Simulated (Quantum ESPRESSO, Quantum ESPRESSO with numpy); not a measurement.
**CaS (Oldhamite): polar coupling, polarons and model mobilities**

Wanted: Fröhlich constants, polaron energies and a first estimate of mobilities in CaS (Oldhamite).

Main program and level: Quantum ESPRESSO 7.5; DFT LDA, scalar-relativistic, plane waves, PseudoDojo norm-conserving pseudopotentials.

The database entry behind the starting cell differs from later determinations by our own check (0.1 to 0.3 % short, probably kX units), so it need not match the best structure at ambient conditions.

## Step 1: The starting structure

The structure is cubic, space group Fm-3m (No. 225). The conventional cell has a = 5.686 Å, b = 5.686 Å, c = 5.686 Å, α = 90.00°, β = 90.00°, γ = 90.00°. Ca has 6 S at 2.84 Å nearest. Nearest to S lie 6 Ca at 2.84 Å. Farther neighbours and most contacts between anions are not listed.

## Step 2: Ground state

The self-consistent density of the unstrained cell, on which its band runs build.

Contents of scf.in:

```
&CONTROL
  calculation = 'scf'
  prefix      = 'x'
  outdir      = './tmp'
  pseudo_dir  = './pseudo'
  tprnfor     = .true.
  tstress     = .true.
/
&SYSTEM
  ibrav       = 0
  nat         = 2
  ntyp        = 2
  ecutwfc     = 72.0
  occupations = 'fixed'
  nbnd        = 10
/
&ELECTRONS
  conv_thr         = 1.0d-12
  mixing_beta      = 0.7
  electron_maxstep = 100
/
ATOMIC_SPECIES
 Ca     40.0780  Ca.upf
 S      32.0600  S.upf
CELL_PARAMETERS angstrom
     0.000000000    2.843000000    2.843000000
     2.843000000    0.000000000    2.843000000
     2.843000000    2.843000000    0.000000000
ATOMIC_POSITIONS crystal
 Ca     0.000000000   0.000000000   0.000000000
 S      0.500000000   0.500000000   0.500000000
K_POINTS automatic
 8 8 8 0 0 0
```

The run is started by

```
OMP_NUM_THREADS=1 mpirun -n 4 pw.x -nk 4 -in scf.in > scf.out
```

The program printed:

```text
Program PWSCF v.7.5

     This program is part of the open-source Quantum ESPRESSO suite
     for quantum simulation of materials; please cite
         "P. Giannozzi et al., J. Phys.:Condens. Matter 21 395502 (2009);
         "P. Giannozzi et al., J. Phys.:Condens. Matter 29 465901 (2017);
         "P. Giannozzi et al., J. Chem. Phys. 152 154105 (2020);
     in publications or presentations arising from this work. More details at

     Message from routine setup:
[...]
Total force =     0.000000     Total SCF correction =     0.000000

     Computing stress (Cartesian axis) and pressure

          total   stress  (Ry/bohr**3)                   (kbar)     P=      -38.94
  -0.00026473  -0.00000000  -0.00000000          -38.94       -0.00       -0.00
  -0.00000000  -0.00026473  -0.00000000           -0.00      -38.94       -0.00
   0.00000000  -0.00000000  -0.00026473            0.00       -0.00      -38.94

     Writing all to output data dir ./tmp/x.save/ :
     XML data file, charge density, pseudopotentials, collected wavefunctions

   JOB DONE.
[key lines of the parts left out:]
!    total energy              =     -99.79724137 Ry
convergence has been achieved in  12 iterations
```

Elapsed: 5.5 s, on 4 MPI ranks of Intel Xeon 6975P-C (Granite Rapids), shared host; peak memory 0.08 GiB; 21 s of CPU time.

This step gave:

| Property | Result |
| --- | --- |
| free energy | -1357.8106 eV |
| energy per atom | -678.9053 eV |
| volume per atom | 22.98 Å³ |
| pressure | -3.894 GPa |
| gap on the ground-state mesh | 2.142 eV |

At this level the gap is 2.14 eV on the k-mesh of the self-consistent run, which can miss the band edges.

## Step 3: Curvature at the band edges

The curvature is taken from levels at small steps around each extremum, in 13 directions and at two step lengths.

Contents of bands.in:

```
&CONTROL
  verbosity = 'high'
  calculation = 'bands'
  prefix      = 'x'
  outdir      = './tmp'
  pseudo_dir  = './pseudo'
/
&SYSTEM
  nbnd = 16
  ibrav       = 0
  nat         = 2
  ntyp        = 2
  ecutwfc     = 72.0
  occupations = 'fixed'
/
&ELECTRONS
  diago_full_acc = .true.
  diago_thr_init = 1.0d-9
  conv_thr         = 1.0d-12
  mixing_beta      = 0.7
  electron_maxstep = 100
/
ATOMIC_SPECIES
 Ca     40.0780  Ca.upf
 S      32.0600  S.upf
CELL_PARAMETERS angstrom
     0.000000000    2.843000000    2.843000000
     2.843000000    0.000000000    2.843000000
     2.843000000    2.843000000    0.000000000
ATOMIC_POSITIONS crystal
 Ca     0.000000000   0.000000000   0.000000000
 S      0.500000000   0.500000000   0.500000000
K_POINTS crystal
 106
   0.000000000 -0.500000000 -0.500000000 1
   0.000000000 -0.481900900 -0.481900900 1
   0.018099100 -0.500000000 -0.481900900 1
   0.018099100 -0.481900900 -0.500000000 1
   0.012797996 -0.487202004 -0.474404007 1
  -0.012797996 -0.487202004 -0.500000000 1
   0.012797996 -0.474404007 -0.487202004 1
  -0.012797996 -0.500000000 -0.487202004 1
      [... 98 more points cut here ...]
```

The run is started by

```
OMP_NUM_THREADS=1 mpirun -n 4 pw.x -nk 4 -in bands.in > bands.out
```

The program printed:

```text
[banner, memory and clock lines left out]
Program PWSCF v.7.5

     Atomic positions and unit cell read from directory:
     ./tmp/x.save/

     Message from routine setup:
     using ibrav=0 with symmetry is DISCOURAGED, use correct ibrav instead

     G-vector sticks info

     bravais-lattice index     =            0
     lattice parameter (alat)  =       7.5979  a.u.
     unit-cell volume          =     310.1396 (a.u.)^3
     number of atoms/cell      =            2
     number of atomic types    =            2
     number of electrons       =        16.00
[...]
k =-0.6815 0.0000-0.0000 (  3242 PWs)   bands (ev):

   -32.9519 -14.3166 -14.2369 -14.2369  -4.8179   3.5292   5.0367   5.0367
[...]
k =-0.7071 0.0256-0.0000 (  3242 PWs)   bands (ev):

[...]
k =-0.7071 0.0000 0.0256 (  3242 PWs)   bands (ev):

[...]
[... levels at further points cut ...]
          k = 0.0111-0.0111-0.0111 (  3158 PWs)   bands (ev):

   -32.9683 -14.1852 -14.1848 -14.1848  -5.4572   5.8459   5.8551   5.8551
     9.7745   9.8273   9.8287   9.8287  10.4701  10.4701  16.5095  18.8767

     XML data file, pseudopotentials, collected wavefunctions
```

Run time: 12 s. Hardware: 4 MPI ranks; peak memory 0.09 GiB.

Numbers from this step:

| Item | Value |
| --- | --- |
| gap | 2.142 eV |
| least direct gap at the extrema | 2.966 eV |

Principal masses from central differences at 0.008 and 0.03 1/Å; none where several bands meet, where no mass tensor could be fitted or where the gap at the point is too small for a parabola; 0.04 and 0.08 1/Å away from Γ, extrapolated to zero step, since the plane-wave count jumps with k. Band extrema:

```
      band  point  k1    k2    k3  valleys in the zone  degeneracy  E - E_VBM (eV)  direct gap there (eV)  m1 (m_e)  m2 (m_e)  m3 (m_e)  DOS mass of one valley (m_e)  conductivity mass (m_e)  non-parabolicity (1/eV)
conduction      X   0  -0.5  -0.5                    3           1           2.142                  2.966     0.299     0.299      1.42                         0.503                    0.406                        -
   valence      Γ   0     0     0                    1           3               0                  3.903         -         -         -                             -                        -                        -
```

The refined gap is 2.142 eV, within a few meV of the value on the ground-state mesh. The valence top is threefold here, which spin–orbit coupling would split.

## Step 4: Deformation potentials

Levels of different cells share no zero. Differences between bands need none; single edges are taken against the potential at the nuclei and a deep semicore band.

This step: DFT LDA, scalar-relativistic, plane waves, PseudoDojo norm-conserving pseudopotentials (Quantum ESPRESSO with numpy post-processing).

Numbers from this step:

```
bulk modulus                            : 51 GPa
conduction volume potential             : 5.724 eV, from the deepest semicore band
valence volume potential                : 3.395 eV, from the deepest semicore band
C11                                     : 113.5 GPa
C12                                     : 19.7 GPa
C44                                     : 34.7 GPa
shear deformation potential b           : -0.257 eV (Bir-Pikus, valence band at Γ)
shear deformation potential d           : -2.966 eV (Bir-Pikus, valence band at Γ)
Ξu of the X valleys                     : 0.603 eV, Herring-Vogt Xi_u of that conduction valley
effective acoustic potentials           : 5.74, 4.82 eV, electrons and holes, as the scattering model takes them: the volume part, with a shear part where a uniaxial potential or b and d were obtained; below cubic symmetry the r.m.s. over the strain directions that were run, each counted once
volume deformation potential of the gap : 2.329 eV, dE_gap/dlnV
pressure coefficient of the gap         : -45.7 meV/GPa
```

Central differences at +-0.01; hydro per unit volume strain; trig: xy = yz = xz; mean over a degenerate set; potential at the nuclei: smooth potential under a Gaussian of 0.2 Å, mean over atoms; neither reference gives absolute potentials. Deformation, by row:

```
strain        band  point  kx (Å⁻¹)  ky (Å⁻¹)  kz (Å⁻¹)  dE/d(strain), from the electrostatic potential at the nuclei (eV)  the same from the deepest semicore band (eV)  lowest branch less the mean (eV)  highest branch less the mean (eV)
 hydro  conduction      X    -1.105         0         0                                                              4.256                                         5.724                                 -                                  -
 hydro     valence      Γ         0         0         0                                                              1.927                                         3.395                                 0                                  0
    zz  conduction      X    -1.105         0         0                                                              4.058                                         5.524                                 -                                  -
    zz  conduction      X         0         0    -1.105                                                              4.661                                         6.127                                 -                                  -
    zz     valence      Γ         0         0         0                                                               1.93                                         3.396                            -0.515                              0.257
  trig  conduction      X    -1.105         0         0                                                             -0.018                                        -0.016                                 -                                  -
  trig     valence      Γ         0         0         0                                                              0.005                                         0.008                            -10.27                              5.137
```

One per cent more volume, by uniform scaling, moves the gap of 2.14 eV by +23 meV.

## Step 5: Zone-centre phonons and dielectric response

The response to fields and displacements at Γ gives ε∞, the Born charges and the optical modes.

This step: DFT LDA, scalar-relativistic, plane waves, PseudoDojo norm-conserving pseudopotentials (Quantum ESPRESSO 7.5).

Contents of ph.in:

```
phonons
&INPUTPH
  prefix = 'x'
  outdir = './tmp'
  fildyn = 'g.dyn'
  tr2_ph = 1.0d-16
  epsil  = .true.
/
0.000000000 0.000000000 0.000000000
```

scf.in is that of step 2.

The run is started by

```
OMP_NUM_THREADS=1 mpirun -n 4 ph.x -nk 4 -in ph.in > ph.out
```

The program printed:

```text
[banner, memory and clock lines left out]
Program PHONON v.7.5

     ./tmp/x.save/

     IMPORTANT: XC functional enforced from input :
     Exchange-correlation= PW
                           (   1   4   0   0   0   0   0)
     Any further DFT definition will be discarded
     Please, verify this is what you really want

     G-vector sticks info

     Reading collected, re-writing distributed wavefunctions in ./tmp/

     Number and degeneracy of irreps per q-point
       N         xq(1)         xq(2)         xq(3)   N irreps
[...]
freq (    1) =       0.211722 [THz] =       7.062292 [cm-1]
     freq (    2) =       0.211722 [THz] =       7.062292 [cm-1]
     freq (    3) =       0.211722 [THz] =       7.062292 [cm-1]
     freq (    4) =       6.263256 [THz] =     208.919743 [cm-1]
     freq (    5) =       6.263256 [THz] =     208.919743 [cm-1]
     freq (    6) =       6.263256 [THz] =     208.919743 [cm-1]
 **************************************************************************

     Mode symmetry, O_h (m-3m)  point group:

     freq (   1-   3) =          7.1  [cm-1]   --> T_1u G_15  G_4- I
     freq (   4-   6) =        208.9  [cm-1]   --> T_1u G_15  G_4- I
```

Run time: 67 s. Hardware: 4 MPI ranks; peak memory 0.36 GiB.

This step gave:

- Γ frequencies: 7.06, 7.06, 7.06, 208.9, 208.9, 208.9 cm⁻¹ (negative: imaginary), no sum rule, no LO-TO term
- Γ symmetry: T_1u G_15 G_4- I, T_1u G_15 G_4- I, T_1u G_15 G_4- I, T_1u G_15 G_4- I, T_1u G_15 G_4- I, T_1u G_15 G_4- I

ε∞:

```
5.23 0.00 0.00
0.00 5.23 0.00
0.00 0.00 5.23
```

Born charge (rows field, columns displacement), before the sum rule (e), principal values of the symmetric part by kind of site:

```
atom  atoms with these values    low  middle   high   mean
 Ca1                        1   2.37    2.37   2.37   2.37
  S2                        1  -2.37   -2.37  -2.37  -2.37
```

In full for Ca1:

```
2.37 0.00 0.00
0.00 2.37 0.00
0.00 0.00 2.37
```

Normalised displacements of the dynamical-matrix file; no sum rule. The modes at Γ (shares of kinetic energy by element, %):

```
mode  frequency (cm⁻¹)          symmetry  Ca %  S %
   1               7.1  T_1u G_15 G_4- I    56   44
   2               7.1  T_1u G_15 G_4- I    56   44
   3               7.1  T_1u G_15 G_4- I    56   44
   4             208.9  T_1u G_15 G_4- I    44   56
   5             208.9  T_1u G_15 G_4- I    44   56
   6             208.9  T_1u G_15 G_4- I    44   56
```

Displacements in mode 5 (208.9 cm⁻¹), the largest set to 1:
```
Ca1  0.42 -0.28 -0.80
S2  -0.53  0.35  1.00
```

The ε∞ is isotropic, 5.23. Mean Born charge (rows field, columns displacement), before the sum rule: Ca1 2.37, S2 -2.37 e.

## Step 6: Modes, infrared intensities and the static constant

The dynamical matrix is diagonalised with the sum rule, and the modes' dipoles give the ionic part of the static constant.

Contents of dynmat.in:

```
&INPUT
  fildyn = 'g.dyn'
  asr    = 'simple'
  fileig = 'dynmat.eig'
  lperm  = .true.
/
```

The run is started by

```
dynmat.x -in dynmat.in > dynmat.out
```

The program printed:

```text
[banner, memory and clock lines left out]
Program DYNMAT v.7.5

     Reading Dynamical Matrix from file g.dyn
     ...Force constants read
     ...epsilon and Z* read
     A direction for q was not specified:TO-LO splitting will be absent

     Polarizability (A^3 units)
     multiply by 0.414696 for Clausius-Mossotti correction
        15.485452    0.000000    0.000000
         0.000000   15.485452    0.000000
        -0.000000   -0.000000   15.485452

     IR activities are in (D/A)^2/amu units

# mode   [cm-1]    [THz]      IR
    1     -0.00   -0.0000    0.0000
    2     -0.00   -0.0000    0.0000
    3      0.00    0.0000    0.0000
    4    208.80    6.2597    7.2688
    5    208.80    6.2597    7.2688
    6    208.80    6.2597    7.2688

Electronic dielectric permittivity tensor (relative, adimensional)
[...]
... with zone-center polar mode contributions
[...]
0.000000   12.971375   -0.000000
         0.000000   -0.000000   12.971375
```

Elapsed: 0.57 s, on 1 thread; peak memory 0.36 GiB.

Numbers from this step:

| Property | Result |
| --- | --- |
| frequencies | 0, 0, 0, 208.8, 208.8, 208.8 cm⁻¹ |

Unit eigenvectors of the mass-weighted matrix after the sum rule; no LO-TO term. Modes at Γ, with each element's share of the kinetic energy:

```
mode  frequency (cm⁻¹)          symmetry  Ca %  S %
   1               0.0  T_1u G_15 G_4- I    56   44
   2               0.0  T_1u G_15 G_4- I    56   44
   3               0.0  T_1u G_15 G_4- I    56   44
   4             208.8  T_1u G_15 G_4- I    44   56
   5             208.8  T_1u G_15 G_4- I    44   56
   6             208.8  T_1u G_15 G_4- I    44   56
```

Each mode apart, no LO-TO term. Infrared lines, with heights relative to the strongest:

```
position (cm⁻¹)  lines merged             label  IR intensity, relative
            209             3  T_1u G_15 G_4- I                     100
```

ε₀ (ions relaxed, fixed cell):

```
12.97  0.00  0.00
 0.00 12.97  0.00
 0.00  0.00 12.97
```

The highest mode in this list at Γ, 208.8 cm⁻¹, has its largest share on S (56 % of the kinetic energy). The strongest infrared line lies at 209 cm⁻¹ (T_1u G_15 G_4- I).

## Step 7: Zone-centre modes with the field of longitudinal waves

Contents of dynmat.in:

```
&INPUT
  fildyn = 'g.dyn'
  asr    = 'simple'
  fileig = 'dynmat.eig'
  q(1)   = 1.0
  q(2)   = 0.0
  q(3)   = 0.0
/
```

The run is started by

```
dynmat.x -in dynmat.in > dynmat.out
```

The program printed:

```text
[banner, memory and clock lines left out]
Program DYNMAT v.7.5

     Reading Dynamical Matrix from file g.dyn
     ...Force constants read
     ...epsilon and Z* read

     Polarizability (A^3 units)
     multiply by 0.414696 for Clausius-Mossotti correction
        15.485452    0.000000    0.000000
         0.000000   15.485452    0.000000
        -0.000000   -0.000000   15.485452

     IR activities are in (D/A)^2/amu units

# mode   [cm-1]    [THz]      IR
    1     -0.00   -0.0000    0.0000
    2      0.00    0.0000    0.0000
    3      0.00    0.0000    0.0000
    4    208.80    6.2597    7.2688
    5    208.80    6.2597    7.2688
    6    328.70    9.8543    7.2688
```

Wall time 0.57 s (1 thread); peak memory 0.36 GiB.

Numbers from this step:

* frequencies: 0, 0, 0, 208.8, 208.8, 328.7 cm⁻¹

(Continued in part 2 of 2.)

[Launcher and loader lines and one remark on files are left out of these logs.]

[Logs are printed without paths, hosts, clocks, repeated set-up lines and the standing remarks that a program may print on its own settings, such as how far it seeks lower states.]

[Hosts, paths, dates, database ids (printed as entryN), source tags and the programs' standing remarks are cut or masked in the printed files.]
